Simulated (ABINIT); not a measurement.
# Quasiparticle gap of KI (Pm-3m) in ABINIT, part 2 of 3

Aim: the G0W0 gap of KI (Pm-3m) on LDA, step by step.

ABINIT 10.8.3; LDA and many-body steps on it, plane waves. Known limits of the many-body steps: not at the basis limit; no spin-orbit coupling; coarse k mesh.

So far. Step 2 (Ground state): The gap is indirect, with the least direct gap 0.37 eV higher.

## 3. Bands along the symmetry lines

Level of this step: DFT, LDA, plane waves, norm-conserving pseudopotentials (ABINIT).

The cheap functional maps the bands first; the places of the edges decide which points the dearer methods must see.

The input, run.abi:

```
acell 3*1.0 Angstrom
rprim 
  4.291196660000 0.000000000000 0.000000000000
  0.000000000000 4.291196660000 0.000000000000
  0.000000000000 0.000000000000 4.291196660000
ntypat 2
znucl 19 53
natom 2
typat 1 2
xred 
  0.000000000000 0.000000000000 0.000000000000
  0.500000000000 0.500000000000 0.500000000000
pp_dirpath "pseudos"
pseudos "K.upf, I.upf"
ecut 32
iscf -2
irdden 1
kptopt 0
nkpt 50
kpt 
  0.00000000 0.00000000 0.00000000
  0.00000000 0.06250000 0.00000000
  0.00000000 0.12500000 0.00000000
  0.00000000 0.18750000 0.00000000
  0.00000000 0.25000000 0.00000000
  0.00000000 0.31250000 0.00000000
  0.00000000 0.37500000 0.00000000
  0.00000000 0.43750000 0.00000000
  0.00000000 0.50000000 0.00000000
  0.06250000 0.50000000 0.00000000
  0.12500000 0.50000000 0.00000000
  0.18750000 0.50000000 0.00000000
  0.25000000 0.50000000 0.00000000
  0.31250000 0.50000000 0.00000000
  0.37500000 0.50000000 0.00000000
  0.43750000 0.50000000 0.00000000
  0.50000000 0.50000000 0.00000000
  0.43750000 0.43750000 0.00000000
  0.37500000 0.37500000 0.00000000
  0.31250000 0.31250000 0.00000000
  0.25000000 0.25000000 0.00000000
  0.18750000 0.18750000 0.00000000
  0.12500000 0.12500000 0.00000000
  0.06250000 0.06250000 0.00000000
  0.00000000 0.00000000 0.00000000
  0.06250000 0.06250000 0.06250000
  0.12500000 0.12500000 0.12500000
  0.18750000 0.18750000 0.18750000
  0.25000000 0.25000000 0.25000000
  0.31250000 0.31250000 0.31250000
  0.37500000 0.37500000 0.37500000
  0.43750000 0.43750000 0.43750000
  0.50000000 0.50000000 0.50000000
  0.43750000 0.50000000 0.43750000
  0.37500000 0.50000000 0.37500000
  0.31250000 0.50000000 0.31250000
  0.25000000 0.50000000 0.25000000
  0.18750000 0.50000000 0.18750000
  0.12500000 0.50000000 0.12500000
  0.06250000 0.50000000 0.06250000
  0.00000000 0.50000000 0.00000000
  0.50000000 0.50000000 0.50000000
  0.50000000 0.50000000 0.43750000
  0.50000000 0.50000000 0.37500000
  0.50000000 0.50000000 0.31250000
  0.50000000 0.50000000 0.25000000
  0.50000000 0.50000000 0.18750000
  0.50000000 0.50000000 0.12500000
  0.50000000 0.50000000 0.06250000
  0.50000000 0.50000000 0.00000000
istwfk *1
nband 15
nbdbuf 2
tolwfr 1e-08
nstep 40
prtwf 0
prtvol 0
indata_prefix "in"
outdata_prefix "out"
tmpdata_prefix "tmp"
```

Run with:

```bash
> OMP_NUM_THREADS=1 mpirun -n 4 abinit run.abi > log
```

Numbers of over 12 decimals in the logs are rounded to 6 here.

Log:

```text
.Version 10.8.3 of ABINIT. v10.8.2 released Aug 2026.

 Symmetries : space group Pm -3 m (#221); Bravais cP (primitive cubic)
[... echo of the input left out ...]
== DATASET  1 ==================================================================
-   mpi_nproc: 4, omp_nthreads: 1 (-1 if OMP is not activated)

--- !DatasetInfo
iteration_state: {dtset: 1, }
dimensions: {natom: 2, nkpt: 50, mband: 15, nsppol: 1, nspinor: 1, nspden: 1, mpw: 4656, }
cutoff_energies: {ecut:  32.0, pawecutdg:  -1.0, }
electrons: {nelect:   1.60000000E+01, charge:   0.00000000E+00, occopt:   1.00000000E+00, tsmear:   1.00000000E-02, }

 Real(R)+Recip(G) space primitive vectors, cartesian coordinates (Bohr,Bohr^-1):
 R(1)=  8.1091864  0.0000000  0.0000000  G(1)=  0.1233169  0.0000000  0.0000000
 R(2)=  0.0000000  8.1091864  0.0000000  G(2)=  0.0000000  0.1233169  0.0000000
 R(3)=  0.0000000  0.0000000  8.1091864  G(3)=  0.0000000  0.0000000  0.1233169
 Unit cell volume ucvol=  5.3325122E+02 bohr^3
 Angles (23,13,12)=  9.00000000E+01  9.00000000E+01  9.00000000E+01 degrees

 getcut: wavevector=  0.0000  0.0000  0.0000  ngfft=  45  45  45
         ecut(hartree)=     32.000   => boxcut(ratio)=   2.13076

--- Pseudopotential description ------------------------------------------------
- K Generated using ONCVPSP code by D. R. Hamann
- 19.00000   9.00000  180309                  znucl, zion, pspdat
12 -1012 2 -1 2170                            pspcod,pspxc,lmax,lloc,mmax
     nproj     2     2     2
  pspatm : epsatm=    8.21740868
         --- l  ekb(1:nproj) -->
             0   10.940065    0.829722
             1    4.437415    0.568178
             2   -3.386874   -1.066382
 pspatm: atomic psp has been read  and splines computed

- I Generated using ONCVPSP code by D. R. Hamann
- 53.00000   7.00000  180309                  znucl, zion, pspdat
12 -1012 2 -1 1182                            pspcod,pspxc,lmax,lloc,mmax
     nproj     2     2     2
  pspatm : epsatm=   17.18700033
         --- l  ekb(1:nproj) -->
[...]
pspatm: atomic psp has been read  and splines computed

--------------------------------------------------------------------------------

================================================================================
 prteigrs : about to open file out_EIG
 Non-SCF case, kpt    1 (  0.00000  0.00000  0.00000), residuals and eigenvalues=
  4.37E-09  2.14E-09  7.19E-09  7.44E-09  6.13E-09  1.62E-09  2.78E-09  5.74E-09
  8.05E-09  3.23E-09  9.72E-09  5.32E-09  6.50E-09  3.13E-06  1.84E-06
 -1.0190E+00 -4.1802E-01 -4.1802E-01 -4.1802E-01 -3.6608E-01  3.4709E-02
  3.4709E-02  3.4709E-02  1.5790E-01  2.1593E-01  2.1593E-01  3.5111E-01
[...]
Non-SCF case, kpt    2 (  0.00000  0.06250  0.00000), residuals and eigenvalues=
  7.67E-09  7.31E-09  1.35E-09  5.93E-09  8.60E-09  5.54E-09  2.52E-09  6.59E-09
[...]
5.21E-09  5.08E-09  2.08E-09  4.82E-09  7.72E-09  4.77E-09  2.18E-09  6.49E-09
  2.93E-09  4.45E-09  4.59E-09  5.34E-09  5.20E-09  9.81E-09  2.77E-06
[...]
Non-SCF case, kpt   49 (  0.50000  0.50000  0.06250), residuals and eigenvalues=
[...]
Non-SCF case, kpt   50 (  0.50000  0.50000  0.00000), residuals and eigenvalues=
[...]
-1.0187E+00 -4.2133E-01 -4.2133E-01 -4.1722E-01 -3.5344E-01 -1.5753E-02
 -1.5753E-02  4.8248E-02  1.8285E-01  2.5003E-01  2.9248E-01  2.9248E-01
[...]
--- !ResultsGS
iteration_state: {dtset: 1, }
comment   : Summary of ground state results
lattice_vectors:
- [  8.1091864,   0.0000000,   0.0000000, ]
- [  0.0000000,   8.1091864,   0.0000000, ]
- [  0.0000000,   0.0000000,   8.1091864, ]
lattice_lengths: [   8.10919,    8.10919,    8.10919, ]
lattice_angles: [ 90.000,  90.000,  90.000, ] # degrees, (23, 13, 12)
lattice_volume:   5.3325122E+02
convergence: {deltae:  0.000E+00, res2:  0.000E+00, residm:  9.972E-09, diffor:  0.000E+00, }
etotal    :  -4.30406915E+01
entropy   :   0.00000000E+00
fermie    :   4.82484516E-02
cartesian_stress_tensor: null
pressure_GPa: null
xred      :
- [  0.0000E+00,   0.0000E+00,   0.0000E+00,  K]
- [  5.0000E-01,   5.0000E-01,   5.0000E-01,  I]
cartesian_forces: null
force_length_stats: {min: null, max: null, mean: null, }

 Integrated electronic density in atomic spheres:
 ------------------------------------------------
 Atom  Sphere_radius  Integrated_density
[...]
================================================================================

 ----iterations are completed or convergence reached----

 Mean square residual over all n,k,spin=   64.664E-10; max=  99.720E-10
 reduced coordinates (array xred) for    2 atoms
       0.000000000000      0.000000000000      0.000000000000
       0.500000000000      0.500000000000      0.500000000000

 cartesian coordinates (angstrom) at end:
    1      0.000000     0.000000     0.000000
    2      2.145598     2.145598     2.145598
 length scales=  1.889726125908  1.889726125908  1.889726125908 bohr
              =  1.000000000000  1.000000000000  1.000000000000 angstroms
 prteigrs : about to open file out_EIG
 Eigenvalues (hartree) for nkpt=  50  k points:
 kpt#   1, nband= 15, wtk=  1.00000, kpt=  0.0000  0.0000  0.0000 (reduced coord)
[...]
kpt#   2, nband= 15, wtk=  1.00000, kpt=  0.0000  0.0625  0.0000 (reduced coord)
[...]
kpt#   3, nband= 15, wtk=  1.00000, kpt=  0.0000  0.1250  0.0000 (reduced coord)
[...]
kpt#  49, nband= 15, wtk=  1.00000, kpt=  0.5000  0.5000  0.0625 (reduced coord)
  -1.01867   -0.42130   -0.42130   -0.41735   -0.35321   -0.01568   -0.01568    0.04493
   0.18456    0.25535    0.28992    0.28992    0.37084    0.37084    0.38716
 kpt#  50, nband= 15, wtk=  1.00000, kpt=  0.5000  0.5000  0.0000 (reduced coord)
  -1.01868   -0.42133   -0.42133   -0.41722   -0.35344   -0.01575   -0.01575    0.04825
   0.18285    0.25003    0.29248    0.29248    0.37018    0.37020    0.38664

== END DATASET(S) ==============================================================
================================================================================

 -outvars: echo values of variables after computation  --------
            nband          15
             nkpt          50
          spgroup         221
 [... the other variables as echoed above ...]

 Calculation completed.
```

Run time: 38 s. Hardware: 4 MPI ranks of Arm Neoverse N1, shared host; peak memory 0.31 GiB.

Numbers from this step:

| Quantity | Value |
| --- | --- |
| gap | 2.984 eV |
| k of the valence top | 0.5, 0.5, 0 |
| k of the conduction bottom | 0, 0, 0 |
| least direct gap | 3.352 eV |

The gap is 2.984 eV, as in the run before at this level.

Electronic bands along the path, in eV, zero at the top of the highest filled band; v1 is the highest filled band, c1 the lowest empty one:

| point | v4 | v3 | v2 | v1 | c1 | c2 | c3 | c4 |
| --- | --- | --- | --- | --- | --- | --- | --- | --- |
| Γ | -11.27 | -0.37 | -0.37 | -0.37 | 2.98 | 4.56 | 4.56 | 8.24 |
| halfway | -11.11 | -1.55 | -0.33 | -0.33 | 4.07 | 5.01 | 5.89 | 8.11 |
| X | -10.95 | -2.36 | -0.30 | -0.30 | 5.21 | 5.95 | 6.77 | 6.96 |
| halfway | -10.94 | -2.07 | -1.12 | -0.16 | 4.73 | 5.54 | 7.04 | 7.18 |
| M | -10.93 | -1.74 | -1.74 | 0.00 | 3.66 | 5.49 | 6.65 | 6.65 |
| halfway | -11.03 | -1.50 | -1.19 | -0.25 | 4.76 | 5.28 | 6.49 | 7.31 |
| Γ | -11.27 | -0.37 | -0.37 | -0.37 | 2.98 | 4.56 | 4.56 | 8.24 |
| halfway | -10.96 | -1.32 | -1.14 | -1.14 | 5.50 | 5.96 | 5.96 | 6.78 |
| R | -10.76 | -1.69 | -1.69 | -1.69 | 5.42 | 5.42 | 5.42 | 8.64 |
| halfway | -10.90 | -1.90 | -1.09 | -1.00 | 4.97 | 5.54 | 6.44 | 7.01 |
| X | -10.95 | -2.36 | -0.30 | -0.30 | 5.21 | 5.95 | 6.77 | 6.96 |
| jump to R | -10.76 | -1.69 | -1.69 | -1.69 | 5.42 | 5.42 | 5.42 | 8.64 |
| halfway | -10.85 | -1.72 | -1.72 | -0.97 | 4.36 | 5.92 | 5.92 | 7.21 |
| M | -10.93 | -1.74 | -1.74 | 0.00 | 3.66 | 5.49 | 6.65 | 6.65 |

The electronic bands as a text plot (rows in eV, shown from -8.0 to 7.4 only):

```
    7.1 |      ++++ ++    ++++            +         ++++++   +
    6.5 |    +++++++ +++++  ++          ++          ++  ++    +++
    5.8 |   + +++++ ++  ++    +       +++++++    +++++++++ +++ ++
    5.2 | ++++ +++++  ++  ++++++     +++  ++++++++++++  ++++
    4.5 |+++ ++     +      ++++ +++++                       ++
    3.9 |  ++        ++++++    +     +                        +++
    3.3 |++                     +++++
    2.6 |
    2.0 |
    1.3 |
    0.7 |
    0.0 |         ************                                  *
   -0.6 |***********          **********             *****    **
   -1.2 |  **       *      ****       *******    ****      ***
   -1.9 |    **    *********                 ***********  *******
   -2.5 |      ****                                     **
   -3.2 |
   -3.8 |
   -4.5 |
   -5.1 |
   -5.7 |
   -6.4 |
   -7.0 |
   -7.7 |
         Γ      X      M          Γ            R        X|R     M
```

## 4. Empty states on the mesh, 2×2×2 mesh, 66 bands

The sums over transitions need many empty states on a uniform mesh; this step solves for them.

The input, run.abi:

```
acell 3*1.0 Angstrom
rprim 
  4.291196660000 0.000000000000 0.000000000000
  0.000000000000 4.291196660000 0.000000000000
  0.000000000000 0.000000000000 4.291196660000
ntypat 2
znucl 19 53
natom 2
typat 1 2
xred 
  0.000000000000 0.000000000000 0.000000000000
  0.500000000000 0.500000000000 0.500000000000
pp_dirpath "pseudos"
pseudos "K.upf, I.upf"
ecut 32
ngkpt 2 2 2
nshiftk 1
shiftk 0 0 0
kptopt 1
chksymbreak 0
iscf -2
irdden 1
istwfk *1
nband 66
nbdbuf 6
tolwfr 1e-09
nstep 60
prtvol 0
indata_prefix "in"
outdata_prefix "out"
tmpdata_prefix "tmp"
```

Log:

```text
.Version 10.8.3 of ABINIT. v10.8.2 released Aug 2026.

 Symmetries : space group Pm -3 m (#221); Bravais cP (primitive cubic)
[... echo of the input left out ...]
== DATASET  1 ==================================================================
-   mpi_nproc: 4, omp_nthreads: 1 (-1 if OMP is not activated)

--- !DatasetInfo
iteration_state: {dtset: 1, }
dimensions: {natom: 2, nkpt: 4, mband: 66, nsppol: 1, nspinor: 1, nspden: 1, mpw: 4636, }
cutoff_energies: {ecut:  32.0, pawecutdg:  -1.0, }
electrons: {nelect:   1.60000000E+01, charge:   0.00000000E+00, occopt:   1.00000000E+00, tsmear:   1.00000000E-02, }

 Real(R)+Recip(G) space primitive vectors, cartesian coordinates (Bohr,Bohr^-1):
 R(1)=  8.1091864  0.0000000  0.0000000  G(1)=  0.1233169  0.0000000  0.0000000
 R(2)=  0.0000000  8.1091864  0.0000000  G(2)=  0.0000000  0.1233169  0.0000000
 R(3)=  0.0000000  0.0000000  8.1091864  G(3)=  0.0000000  0.0000000  0.1233169
 Unit cell volume ucvol=  5.3325122E+02 bohr^3
 Angles (23,13,12)=  9.00000000E+01  9.00000000E+01  9.00000000E+01 degrees

 getcut: wavevector=  0.0000  0.0000  0.0000  ngfft=  45  45  45
         ecut(hartree)=     32.000   => boxcut(ratio)=   2.13076

--- Pseudopotential description ------------------------------------------------
- K Generated using ONCVPSP code by D. R. Hamann
- 19.00000   9.00000  180309                  znucl, zion, pspdat
12 -1012 2 -1 2170                            pspcod,pspxc,lmax,lloc,mmax
     nproj     2     2     2
  pspatm : epsatm=    8.21740868
         --- l  ekb(1:nproj) -->
             0   10.940065    0.829722
             1    4.437415    0.568178
             2   -3.386874   -1.066382
 pspatm: atomic psp has been read  and splines computed

- I Generated using ONCVPSP code by D. R. Hamann
- 53.00000   7.00000  180309                  znucl, zion, pspdat
12 -1012 2 -1 1182                            pspcod,pspxc,lmax,lloc,mmax
     nproj     2     2     2
  pspatm : epsatm=   17.18700033
         --- l  ekb(1:nproj) -->
[...]
pspatm: atomic psp has been read  and splines computed

--------------------------------------------------------------------------------

================================================================================
 prteigrs : about to open file out_EIG
 Non-SCF case, kpt    1 (  0.00000  0.00000  0.00000), residuals and eigenvalues=
  7.61E-10  2.05E-10  3.33E-10  9.45E-10  8.39E-10  1.79E-10  4.59E-10  8.49E-10
  3.61E-10  4.00E-10  9.47E-10  7.70E-11  5.04E-10  8.53E-10  3.61E-10  5.20E-10
  7.48E-11  2.02E-10  4.48E-10  4.01E-10  6.36E-10  9.78E-10  1.71E-10  3.18E-10
[...]
1.05E-06  5.08E-07
 -1.0190E+00 -4.1802E-01 -4.1802E-01 -4.1802E-01 -3.6608E-01  3.4708E-02
  3.4709E-02  3.4709E-02  1.5790E-01  2.1593E-01  2.1593E-01  3.5111E-01
  3.5111E-01  3.5111E-01  4.3026E-01  4.3026E-01  4.9275E-01  4.9275E-01
[...]
1.3812E+00  1.4060E+00  1.4060E+00  1.4060E+00  1.4307E+00  1.4307E+00
  1.4846E+00  1.4846E+00  1.4846E+00  1.5030E+00  1.5030E+00  1.5114E+00
 prteigrs : prtvol=0 or 1, do not print more k-points.

--- !ResultsGS
iteration_state: {dtset: 1, }
comment   : Summary of ground state results
lattice_vectors:
- [  8.1091864,   0.0000000,   0.0000000, ]
- [  0.0000000,   8.1091864,   0.0000000, ]
- [  0.0000000,   0.0000000,   8.1091864, ]
lattice_lengths: [   8.10919,    8.10919,    8.10919, ]
lattice_angles: [ 90.000,  90.000,  90.000, ] # degrees, (23, 13, 12)
lattice_volume:   5.3325122E+02
convergence: {deltae:  0.000E+00, res2:  0.000E+00, residm:  9.966E-10, diffor:  0.000E+00, }
etotal    :  -4.30406915E+01
entropy   :   0.00000000E+00
fermie    :   4.82484516E-02
cartesian_stress_tensor: null
pressure_GPa: null
xred      :
- [  0.0000E+00,   0.0000E+00,   0.0000E+00,  K]
- [  5.0000E-01,   5.0000E-01,   5.0000E-01,  I]
cartesian_forces: null
force_length_stats: {min: null, max: null, mean: null, }

 Integrated electronic density in atomic spheres:
 ------------------------------------------------
 Atom  Sphere_radius  Integrated_density
[...]
================================================================================

 ----iterations are completed or convergence reached----

 Mean square residual over all n,k,spin=   49.438E-11; max=  99.664E-11
 reduced coordinates (array xred) for    2 atoms
       0.000000000000      0.000000000000      0.000000000000
       0.500000000000      0.500000000000      0.500000000000

 cartesian coordinates (angstrom) at end:
    1      0.000000     0.000000     0.000000
    2      2.145598     2.145598     2.145598
 length scales=  1.889726125908  1.889726125908  1.889726125908 bohr
              =  1.000000000000  1.000000000000  1.000000000000 angstroms
 prteigrs : about to open file out_EIG
 Eigenvalues (hartree) for nkpt=   4  k points:
 kpt#   1, nband= 66, wtk=  0.12500, kpt=  0.0000  0.0000  0.0000 (reduced coord)
[...]
1.34115    1.34115    1.34115    1.37177    1.37177    1.37177    1.38121    1.40604
   1.40604    1.40604    1.43068    1.43068    1.48455    1.48455    1.48455    1.50296
   1.50296    1.51139
 prteigrs : prtvol=0 or 1, do not print more k-points.

== END DATASET(S) ==============================================================
================================================================================

 -outvars: echo values of variables after computation  --------
            nband          66
             nkpt           4
          spgroup         221
 [... the other variables as echoed above ...]

 Calculation completed.
```

Wall time 14 s (4 MPI ranks); peak memory 0.28 GiB; 58 s of CPU time.

Numbers from this step:

- gap: 2.984 eV
- k of the valence top: 0.5, 0.5, 0
- k of the conduction bottom: 0, 0, 0
- least direct gap: 3.352 eV
- k points computed: 4
- lowest point of the top converged band, above the valence top: 37.62 eV

On this mesh the gap is 2.984 eV.

## 5. Screening, 2×2×2 mesh, 60 bands, screening to 106.1 eV

The RPA dielectric matrix is built and inverted for each q.

This step: RPA screening on LDA, plane waves, norm-conserving pseudopotentials.

Edit run.abi of step 4 so:

```diff
@@ -20,10 +20,11 @@
 chksymbreak 0
-iscf -2
-irdden 1
 istwfk *1
-nband 66
-nbdbuf 6
-tolwfr 1e-09
-nstep 60
-prtvol 0
+occopt 1
+irdwfk 1
+optdriver 3
+nband 60
+ecuteps 3.9
+inclvkb 2
+awtr 1
+symchi 1
 indata_prefix "in"
```

Log:

```text
.Version 10.8.3 of ABINIT. v10.8.2 released Aug 2026.

 Symmetries : space group Pm -3 m (#221); Bravais cP (primitive cubic)
[... echo of the input left out ...]
== DATASET  1 ==================================================================
-   mpi_nproc: 4, omp_nthreads: 1 (-1 if OMP is not activated)

--- !DatasetInfo
iteration_state: {dtset: 1, }
dimensions: {natom: 2, nkpt: 4, mband: 60, nsppol: 1, nspinor: 1, nspden: 1, mpw: 4636, }
cutoff_energies: {ecut:  32.0, pawecutdg:  -1.0, }
electrons: {nelect:   1.60000000E+01, charge:   0.00000000E+00, occopt:   1.00000000E+00, tsmear:   1.00000000E-02, }

 SCREENING: Calculation of the susceptibility and dielectric matrices

 Based on a program developped by R.W. Godby, V. Olevano, G. Onida, and L. Reining.
 Incorporated in ABINIT by V. Olevano, G.-M. Rignanese, and M. Torrent.
.Using double precision arithmetic ; gwpc =  8

[... cell and pseudopotentials left out ...]
--------------------------------------------------------------------------------

 ==== K-mesh for the wavefunctions ====
 Number of points in the irreducible wedge :     4
[... list of points left out ...]
 Together with 48 symmetry operations and time-reversal symmetry
 yields     8 points in the full Brillouin Zone.

 ==== Q-mesh for the screening function ====
 Number of points in the irreducible wedge :     4
[... list of points left out ...]
 Together with 48 symmetry operations and time-reversal symmetry
 yields     8 points in the full Brillouin Zone.

 setmesh: FFT mesh size selected  =    27x   27x   27
          total number of points  =        19683

 vcoul_init : cutoff-mode = AUXILIARY_FUNCTION
 q-points for optical limit:   1
     1)      0.000010    0.000020    0.000030

- screening: taking advantage of time-reversal symmetry
- Maximum band index for partially occupied states nbvw = 8
- Remaining bands to be divided among processors   nbcw = 52
- Number of bands treated by each node ~13

 Number of electrons calculated from density =   16.0000; Expected =   16.0000
 average of density, n =  0.030005
 r_s =    1.9964
 omega_plasma =   16.7090 [eV]

 calculating chi0 at frequencies [eV] :
  1    0.000000E+00    0.000000E+00
  2    0.000000E+00    1.670897E+01

--------------------------------------------------------------------------------
  q-point number  1        q = ( 0.000000, 0.000000, 0.000000) [r.l.u.]
--------------------------------------------------------------------------------
[... chi0 elements left out ...]
 For q-point:  0.000010 0.000020 0.000030
  dielectric constant =   4.7998
  dielectric constant without local fields =   5.7471

  Average fulfillment of the sum rule on Im[epsilon] for q-point    1 :     67.30  [%]
[... wings left out ...]
  q-point number  2        q = ( 0.500000, 0.000000, 0.000000) [r.l.u.]
--------------------------------------------------------------------------------
[... chi0 elements left out ...]
  Average fulfillment of the sum rule on Im[epsilon] for q-point    2 :     76.79  [%]

 [... 2 further q-points ...]
```

Wall time 5.9 s (4 MPI ranks); peak memory 0.36 GiB.

This step gave:

- ε∞ with local fields, on this mesh, along the program's q direction: 4.800
- the same without local fields: 5.747
- plasma frequency: 16.71 eV
- plane waves in the screening matrix: 179

Local fields lower ε∞ by 16 %. On a Γ-centred mesh this coarse the value itself is usually too large, while a short band sum pulls it down.

[end of part 2 of 3]

[Paths, hosts, dates, memory and timing lines, banners, echoed tables and standing remarks are left out of the program output.]

[Logs are printed without paths, hosts, clocks, repeated set-up lines and the standing remarks that a program may print on its own settings, such as how far it seeks lower states.]

[Runs of the session that timed out or met a known fault of the program may be left out.]

[Hosts, paths, dates, database ids (printed as entryN), source tags and the programs' standing remarks are cut or masked in the printed files.]

[G0W0 gaps are taken among the corrected bands and points alone; a level outside them can change the order at an edge.]

[Where the unnamed code stands beside ABINIT at settings called matched, ABINIT's density can come from a denser mesh and the files from another edition; pairs whose starting gaps differed by over 0.03 eV were left out, so agreement reads better than it is.]
